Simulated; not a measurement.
# NaH: what the settings do to the optical spectrum

Settings are changed, step by step, from a base run on NaH.

Calculated with an electronic-structure code; DFT, PBE, plane-wave PAW, default files, scalar-relativistic, independent-particle optical response without local fields.

## (1) The structure

The structure is cubic, space group Fm-3m (No. 225). The conventional cell has a = 4.880 Å, b = 4.880 Å, c = 4.880 Å, α = 90.00°, β = 90.00°, γ = 90.00°. Nearest to Na lie 6 H at 2.44 Å. Nearest to H lie 6 Na at 2.44 Å. Farther neighbours are not listed.

## (2) Spectrum

With the density converged, the vertical transitions are summed over the zone.

input.yaml

```yaml
crystal:
  lattice:
    - [0.0, 2.44, 2.44]
    - [2.44, 0.0, 2.44]
    - [2.44, 2.44, 0.0]
  atoms:
    - { symbol: Na, position: [0.0, 0.0, 0.0] }
    - { symbol: H, position: [0.5, 0.5, 0.5] }
kpoints:
  mp_grid: { grid: [8, 8, 8] }
scf:
  occupations: { method: fixed }
hamiltonian:
  xc: pbe
  pseudopotentials: { kind: paw }
output:
  optics:
    e_range: [0, 22]
    de: 0.05
    sigma: 0.2
    nscf_kmesh: { grid: [12, 12, 12] }
    bands: { spectra_wanted_up_to: 22 }
```

Started as:

```
dft run input.yaml --threads 4 --pin off --max-ram 8192MiB --backend cpu --events-out ev --progress --plain --runs-dir out
```

Numbers of over 12 decimals in the logs are rounded to 6 here.

What it wrote:

```text
[...]
Crystal: 2 atoms, lattice volume = 29.054 Å³
Basis set: ecut = 420 eV, 537 PW (Γ)
Bands: 9, of which v1, the nominal top of the filled ones, is band 5 counted from 1 (4 counted from 0)
[...]
Space group: Fm-3m (ITA 225), of the structure as read, at distance tolerance 3.1e-5 Å
k-points: 29 of 512
[...]
preconditioner: auto → none  [insulator: Δε(μ)=3.703 eV  Ē_g=10.924 eV  n_scr=8 (ndim 8)  ℏωp=9.7 eV  f_vac=0.000  ε∞_Penn≈1.8]
[...]
SCF 1 converged in 8 iterations: F = -1502.678791 eV  dr2 = 5.24e-13
[...]
SCF converged after 8 iterations
Free energy (F): -1502.678791 eV
[...]
Fermi energy:    0.679020 eV
[...]
(head of the table of spectra)
# eps_inf(xx yy zz) = 3.170357 3.170357 3.170357
# eps_inf_bands = all
# eps_inf_summed_bands(xx yy zz) = 3.141752 3.141752 3.141752
# eps_inf_completed(xx yy zz) = 3.170357 3.170357 3.170357
# k_sum = mesh_cells
# eps2_relative_error = 0.0010
# eps_inf_relative_error = 0.0040
# f_sum_n_eff(xx yy zz) = 4.054597 4.054597 4.054597 of n_electrons = 10.000000
# f_sum_n_eff_momentum_only(xx yy zz) = 2.730382 2.730382 2.730382
# n_bands = 21
# n_bands_set_by = photon_energy
# valid_up_to_ev = 31.900927
# evaluated_top_ev = 94.150000
# all_electron_strengths = true
# band_completion = completed
# lanczos_steps = 4
# wanted_up_to_ev = 22.000000
# change_inside_cells = 0.0001 (estimated)
```

Elapsed: 1.2 s, on 4 threads of AMD EPYC 9R45, shared host; peak memory 0.53 GiB; 4.2 s of CPU time.

Read-outs, printed or worked out from the files:

* electronic dielectric constant ε∞, mean over x, y and z (by symmetry where fewer were run): 3.170
* absorption onset, first axis (α over 10⁴ cm⁻¹, or the direct gap if that lies higher): 4.557 eV
* main peak of Im epsilon, first axis: 5.337 eV
* centre of weight of the strongest loss peak in the window: 10.63 eV
* least direct gap on the mesh: 4.557 eV
* bands summed: 21
* spectra valid up to: 31.90 eV
* program's estimate of the k-sum error in Im epsilon: 0.1 %
* electrons in the f-sum: 4.055

The Im ε, any direction has structure finer than the step of the table below, so its rows give means over 1 eV, whole bins alone (the curve runs from 0 to 22 eV). Peaks (eV: height): 5.3: 12.0.

The Im ε, any direction by photon energy; means over each step:

photon energy (eV), Im ε, any direction and a bar:
```
        3        0.0 
        4        0.1 
        5        8.1 ##############################
        6        5.4 ####################
        7        2.2 ########
        8        1.1 ####
        9        0.8 ###
       10        0.6 ##
       11        0.5 ##
       12        0.3 #
       13        0.3 #
       14        0.2 #
       15        0.2 #
       16        0.1 
       17        0.1 
       18        0.1 
       19        0.1 
       20        0.1 
       21        0.1
```

## (3) Sum at the mesh points, 12×12×12

Without k·p interpolation the sum runs over the mesh points alone, as most programs do it; it is cheaper and noisier.

Edit input.yaml of step 2 so:

```diff
@@ -21,2 +21,3 @@
     nscf_kmesh: { grid: [12, 12, 12] }
+    kdotp_interpolation: "off"
     bands: { spectra_wanted_up_to: 22 }
```

What it wrote:

```text
[...]
Crystal: 2 atoms, lattice volume = 29.054 Å³
Basis set: ecut = 420 eV, 537 PW (Γ)
Bands: 9, of which v1, the nominal top of the filled ones, is band 5 counted from 1 (4 counted from 0)
[...]
k-points: 29 of 512
[...]
SCF 1 converged in 8 iterations: F = -1502.678791 eV  dr2 = 5.24e-13
[...]
SCF converged after 8 iterations
Free energy (F): -1502.678791 eV
[...]
Fermi energy:    0.679020 eV
[...]
(head of the table of spectra)
# eps_inf(xx yy zz) = 3.170280 3.170280 3.170280
# eps_inf_bands = all
# eps_inf_summed_bands(xx yy zz) = 3.141716 3.141716 3.141716
# eps_inf_completed(xx yy zz) = 3.170280 3.170280 3.170280
# k_sum = mesh_points (output.optics.kdotp_interpolation: off)
# eps_inf_relative_error = 0.0008
# f_sum_n_eff(xx yy zz) = 4.055062 4.055062 4.055062 of n_electrons = 10.000000
# f_sum_n_eff_momentum_only(xx yy zz) = 2.730996 2.730996 2.730996
# n_bands = 21
# n_bands_set_by = photon_energy
# valid_up_to_ev = 31.924366
# evaluated_top_ev = 94.150000
# all_electron_strengths = true
# band_completion = completed
# lanczos_steps = 5
# wanted_up_to_ev = 22.000000
```

It took 0.87 s on 4 threads; peak memory 0.36 GiB; 2.8 s of CPU time.

Read-outs, printed or worked out from the files:

```
centre of weight of the strongest loss peak in the window : 10.79 eV
spectra valid up to                                       : 31.92 eV
```

The sum runs over mesh points 0.19 Å⁻¹ apart with no interpolation, so peaks are partly noise of the mesh and static values carry its error.

The Im ε has structure finer than the step of the table below, so its rows give means over 1 eV, whole bins alone (the curve runs from 0 to 22 eV). Peaks (eV: height): base run 5.3: 12.0; sum at the mesh points, 12×12×12 5.5: 12.0.

The runs together. Table of Im ε by photon energy; means over each step:

| photon energy (eV) | base run | sum at the mesh points, 12×12×12 |
| --- | --- | --- |
| 3 | 0 | 0 |
| 4 | 0.0957 | 0.0950 |
| 5 | 8.11 | 8.10 |
| 6 | 5.39 | 5.35 |
| 7 | 2.17 | 2.24 |
| 8 | 1.12 | 1.06 |
| 9 | 0.795 | 0.826 |
| 10 | 0.583 | 0.596 |
| 11 | 0.463 | 0.430 |
| 12 | 0.326 | 0.317 |
| 13 | 0.252 | 0.266 |
| 14 | 0.214 | 0.219 |
| 15 | 0.157 | 0.162 |
| 16 | 0.0847 | 0.0770 |
| 17 | 0.0951 | 0.0958 |
| 18 | 0.0537 | 0.0571 |
| 19 | 0.0527 | 0.0534 |
| 20 | 0.0680 | 0.0673 |
| 21 | 0.108 | 0.108 |

ε∞ stays at 3.17, the least direct gap stays at 4.56 eV and the centre of weight of the strongest loss peak goes from 10.6 to 10.8 eV, in 70 % of the base run's time.

## (4) Norm-conserving files

Norm-conserving potentials need a higher cutoff and treat the core region otherwise than PAW, so they check the potentials.

This step: DFT, PBE, plane waves, norm-conserving files, scalar-relativistic, independent-particle optical response without local fields.

Edit input.yaml of step 3 so:

```diff
@@ -14,3 +14,3 @@
   xc: pbe
-  pseudopotentials: { kind: paw }
+  pseudopotentials: { kind: nc }
 output:
@@ -21,3 +21,2 @@
     nscf_kmesh: { grid: [12, 12, 12] }
-    kdotp_interpolation: "off"
     bands: { spectra_wanted_up_to: 22 }
```

What it wrote:

```text
[...]
Crystal: 2 atoms, lattice volume = 29.054 Å³
Basis set: ecut = 1197.300995 eV, 2733 PW (Γ)
Bands: 9, of which v1, the nominal top of the filled ones, is band 5 counted from 1 (4 counted from 0)
[...]
k-points: 29 of 512
[...]
SCF 1 converged in 6 iterations: F = -1260.202113 eV  dr2 = 2.82e-8
[...]
SCF converged after 6 iterations
Free energy (F): -1260.202113 eV
[...]
Fermi energy:    0.599662 eV
[...]
(head of the table of spectra)
# eps_inf(xx yy zz) = 3.171088 3.171088 3.171088
# eps_inf_bands = all
# eps_inf_summed_bands(xx yy zz) = 3.140591 3.140591 3.140591
# eps_inf_completed(xx yy zz) = 3.171088 3.171088 3.171088
# k_sum = mesh_cells
# eps2_relative_error = 0.0010
# eps_inf_relative_error = 0.0040
# f_sum_n_eff(xx yy zz) = 4.024109 4.024109 4.024109 of n_electrons = 10.000000
# f_sum_n_eff_momentum_only(xx yy zz) = 4.548565 4.548565 4.548565
# n_bands = 21
# n_bands_set_by = photon_energy
# valid_up_to_ev = 31.901338
# evaluated_top_ev = 94.150000
# band_completion = completed
# lanczos_steps = 8
# wanted_up_to_ev = 22.000000
# change_inside_cells = 0.0001 (estimated)
```

It took 1.6 s on 4 threads; peak memory 0.63 GiB; 5.8 s of CPU time.

This step gave:

- electronic dielectric constant ε∞, mean over x, y and z (by symmetry where fewer were run): 3.171
- main peak of Im epsilon, first axis: 5.340 eV
- centre of weight of the strongest loss peak in the window: 10.62 eV
- spectra valid up to: 31.90 eV
- electrons in the f-sum: 4.024

The Im ε has structure finer than the step of the table below, so its rows give means over 1 eV, whole bins alone (the curve runs from 0 to 22 eV). Peaks (eV: height): base run 5.3: 12.0; norm-conserving files 5.3: 12.0.

The runs together. The Im ε by photon energy; means over each step:

| photon energy (eV) | base run | norm-conserving files |
| --- | --- | --- |
| 3 | 0 | 0 |
| 4 | 0.0957 | 0.0954 |
| 5 | 8.11 | 8.08 |
| 6 | 5.39 | 5.41 |
| 7 | 2.17 | 2.17 |
| 8 | 1.12 | 1.12 |
| 9 | 0.795 | 0.795 |
| 10 | 0.583 | 0.583 |
| 11 | 0.463 | 0.463 |
| 12 | 0.326 | 0.326 |
| 13 | 0.252 | 0.253 |
| 14 | 0.214 | 0.214 |
| 15 | 0.157 | 0.157 |
| 16 | 0.0847 | 0.0848 |
| 17 | 0.0951 | 0.0952 |
| 18 | 0.0537 | 0.0538 |
| 19 | 0.0527 | 0.0526 |
| 20 | 0.0680 | 0.0678 |
| 21 | 0.108 | 0.108 |

ε∞ stays at 3.17, the least direct gap stays at 4.56 eV, the onset stays at 4.56 eV and the main peak stays at 5.34 eV, at 1.3 times the base run's time.

## (5) All-electron LAPW

An all-electron basis checks the pseudopotential approximation; it sums at mesh points, without interpolation.

This step: DFT, PBE, all-electron LAPW, scalar-relativistic, independent-particle optical response without local fields.

Edit input.yaml of step 4 so:

```diff
@@ -14,3 +14,3 @@
   xc: pbe
-  pseudopotentials: { kind: nc }
+  pseudopotentials: { kind: all_electron, lapw: {} }
 output:
```

What it wrote:

```text
[...]
Crystal: 2 atoms, lattice volume = 29.054 Å³
Basis set: ecut = 185.420762 eV, 169 PW (Γ), exchange–correlation at level 2
Bands: 9, of which v1, the nominal top of the filled ones, is band 5 counted from 1 (4 counted from 0)
[...]
k-points: 29 of 512
[...]
SCF 1 converged in 8 iterations: F = -4436.337075 eV  dr2 = 1.85e-14
[...]
SCF converged after 8 iterations
Free energy (F): -4436.337075 eV
[...]
Fermi energy:    0.489858 eV
[...]
(head of the table of spectra)
# eps_inf(xx yy zz) = 3.143642 3.143642 3.143642
# eps_inf_bands = summed_not_served
# eps_inf_summed_bands(xx yy zz) = 3.143642 3.143642 3.143642
# eps_inf_relative_error = 0.0007
# f_sum_n_eff(xx yy zz) = 4.261596 4.261596 4.261596 of n_electrons = 10.000000
# n_bands = 23
# n_bands_set_by = photon_energy
# valid_up_to_ev = 34.855169
# evaluated_top_ev = 96.500000
```

Run time: 1.2 s. Hardware: 4 threads; peak memory 0.29 GiB.

Numbers from this step:

- electronic dielectric constant ε∞, mean over x, y and z (by symmetry where fewer were run): 3.144
- centre of weight of the strongest loss peak in the window: 10.93 eV
- least direct gap on the mesh: 4.556 eV
- bands summed: 23
- spectra valid up to: 34.86 eV
- electrons in the f-sum: 4.262

The sum runs over mesh points 0.19 Å⁻¹ apart with no interpolation, so peaks are partly noise of the mesh and static values carry its error.

The runs together. Table of Im ε by photon energy; read off at these points:

| photon energy (eV) | base run | all-electron LAPW |
| --- | --- | --- |
| 4.00 | 7.4e-5 | 1.2e-4 |
| 4.50 | 1.12 | 1.13 |
| 5.00 | 9.09 | 9.44 |
| 5.35 | 12.0 | 11.6 |
| 5.50 | 10.8 | 11.8 |
| 6.00 | 4.30 | 4.77 |
| 6.50 | 2.99 | 3.60 |
| 7.00 | 2.13 | 1.19 |
| 7.50 | 1.49 | 2.27 |
| 8.00 | 1.06 | 0.925 |
| 8.50 | 0.923 | 0.701 |
| 9.00 | 0.793 | 0.896 |
| 9.50 | 0.671 | 0.634 |
| 10.00 | 0.576 | 0.394 |
| 10.50 | 0.525 | 0.581 |
| 11.00 | 0.466 | 0.348 |
| 11.50 | 0.381 | 0.400 |
| 12.00 | 0.323 | 0.420 |
| 12.50 | 0.282 | 0.195 |
| 13.00 | 0.251 | 0.373 |
| 13.50 | 0.227 | 0.114 |
| 14.00 | 0.211 | 0.400 |
| 14.50 | 0.203 | 0.135 |
| 15.00 | 0.157 | 0.165 |
| 15.50 | 0.112 | 0.124 |
| 16.00 | 0.0757 | 0.0461 |
| 16.50 | 0.0910 | 0.103 |
| 17.00 | 0.103 | 0.0881 |
| 17.50 | 0.0714 | 0.0756 |
| 18.00 | 0.0512 | 0.0488 |
| 18.50 | 0.0470 | 0.0542 |
| 19.00 | 0.0512 | 0.0515 |
| 19.50 | 0.0617 | 0.0563 |
| 20.00 | 0.0628 | 0.07 |
| 20.50 | 0.0935 | 0.0784 |
| 21.00 | 0.119 | 0.145 |
| 21.50 | 0.0787 | 0.0638 |
| 22.00 | 0.0586 | 0.0604 |

ε∞ goes from 3.17 to 3.14, the least direct gap stays at 4.56 eV and the centre of weight of the strongest loss peak goes from 10.6 to 10.9 eV, at about the same cost. This run lacks the estimate for the higher bands; the summed bands alone gave 3.14 in the other. Part of this change is the error of a sum at mesh points without interpolation, not the method.

## (6) Runs side by side

Times are for 4 threads of AMD EPYC 9R45, shared host. The runs compared:

| no. | run | centre of weight of the strongest loss peak in the window (eV) | electronic dielectric constant ε∞, mean over x, y and z (by symmetry where fewer were run) | least direct gap on the mesh (eV) | time | memory (GiB) |
| --- | --- | --- | --- | --- | --- | --- |
| 1 | spectrum | 10.63 | 3.170 | 4.557 | 1.2 s | 0.53 |
| 2 | sum at the mesh points, 12×12×12 (k not converged) | 10.79 | 3.170 | 4.557 | 0.87 s | 0.36 |
| 3 | norm-conserving files | 10.62 | 3.171 | 4.557 | 1.6 s | 0.63 |
| 4 | all-electron LAPW (k not converged) | 10.93 | 3.144 | 4.556 | 1.2 s | 0.29 |

## (7) Outcome

| Item | Value |
| --- | --- |
| electronic dielectric constant ε∞, mean over x, y and z (by symmetry where fewer were run) (independent particles) | 3.17 |
| absorption onset, first axis (α over 10⁴ cm⁻¹, or the direct gap if that lies higher) | 4.56 eV |
| main peak of Im epsilon, first axis | 5.34 eV |
| centre of weight of the strongest loss peak in the window, first axis | 10.6 eV |

What this shows: ε∞ changes by under 1 % in “all-electron LAPW, against the summed bands alone”, “norm-conserving files” and “sum at the mesh points, 12×12×12”. Lines 0.2 eV wide carry a tail of absorption under the direct gap, past the threshold already at 4.32 eV. Excitons and phonon-assisted transitions are missing, and so are local fields; PBE gaps are as a rule too small, which pulls the onset down and ε∞ up. In the base run ε includes the program's bounded estimate of what the bands above those summed add.

[Logs are printed without paths, hosts, clocks, repeated set-up lines and the standing remarks that a program may print on its own settings, such as how far it seeks lower states.]

[Hosts, paths, dates, database ids (printed as entryN), source tags and the programs' standing remarks are cut or masked in the printed files.]
